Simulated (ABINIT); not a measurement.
LiCl (Fm-3m), treated twice.

The database entry behind the starting cell differs from later determinations by our own check (0.1 to 0.3 % short, probably kX units), so it need not match the best structure at ambient conditions.

It takes space group Fm-3m (No. 225, cubic). Conventional cell: a = 5.130 Å, b = 5.130 Å, c = 5.130 Å, α = 90.00°, β = 90.00°, γ = 90.00°. Nearest to Li lie 6 Cl at 2.56 Å. Cl has 6 Li at 2.56 Å nearest. Farther neighbours and most contacts between anions are not listed.

```
Li Cl
1.0
     0.00000    2.56477    2.56477
     2.56477    0.00000    2.56477
     2.56477    2.56477    0.00000
Li Cl
1 1
Direct
  0.00000 0.00000 0.00000
  0.50000 0.50000 0.50000
```

The cell and positions come from the Crystallography Open Database and are kept as given unless a step says otherwise.

The first (ABINIT, G0W0 on LDA, norm-conserving files, 4×4×4 mesh, 44 bands, screening to 108.8 eV, Godby-Needs plasmon pole) moved the gap on the mesh from 5.99 eV to 8.81 eV.

**Question.** What gap does the second give (ABINIT, QSGW on LDA, norm-conserving files, 4×4×4 mesh, 44 bands, screening to 108.8 eV, Godby-Needs plasmon pole, carried to self-consistency)?

10.17 eV, that is +1.35 eV from the first. Updating levels and orbitals weakens the screening, and without vertex terms the gap overshoots.

The 4×4×4 mesh is coarse for this cell, which bears on the long-range parts of exchange and screening.

In the updated screening the q = 0 part is built from Kohn-Sham bands under a rigid shift, the other q from the quasiparticle levels.

Wall times in the study that this comes from, which may hold more runs than are used here (ABINIT, LDA, LiCl, 2 atoms, cutoff 33 Ha), all on 4 MPI ranks of Intel Xeon Platinum 8488C (Sapphire Rapids), shared host:

| run | k-mesh | bands | screening cutoff | frequencies | runs | wall time |
| --- | --- | --- | --- | --- | --- | --- |
| SCF | 8×8×8 | – | – | – | 1 | 5 s |
| states at fixed density | 4×4×4 | 48 | – | – | 1 | 4.8 s |
| screening | 4×4×4 | 44 | 4 Ha | plasmon pole | 1 | 4 s |
| G0W0 self-energy | 4×4×4 | 44 | 4 Ha | plasmon pole | 1 | 2.2 s |
| QSGW self-energy, one cycle | 4×4×4 | 44 | 4 Ha | plasmon pole | 6 | 58 to 61 s each |
| screening, one cycle | 4×4×4 | 44 | 4 Ha | plasmon pole | 10 | 2 to 3.9 s each |

Each time is that of one step. Some steps read the files of earlier runs, which need not all be listed here.

[Paths, hosts, dates, memory and timing lines, banners, echoed tables and standing remarks are left out of the program output.]

[Logs are printed without paths, hosts, clocks, repeated set-up lines and the standing remarks that a program may print on its own settings, such as how far it seeks lower states.]

[Runs of the session that timed out or met a known fault of the program may be left out.]

[Hosts, paths, dates, database ids (printed as entryN), source tags and the programs' standing remarks are cut or masked in the printed files.]

[G0W0 gaps are taken among the corrected bands and points alone; a level outside them can change the order at an edge.]

[Where the unnamed code stands beside ABINIT at settings called matched, ABINIT's density can come from a denser mesh and the files from another edition; pairs whose starting gaps differed by over 0.03 eV were left out, so agreement reads better than it is.]
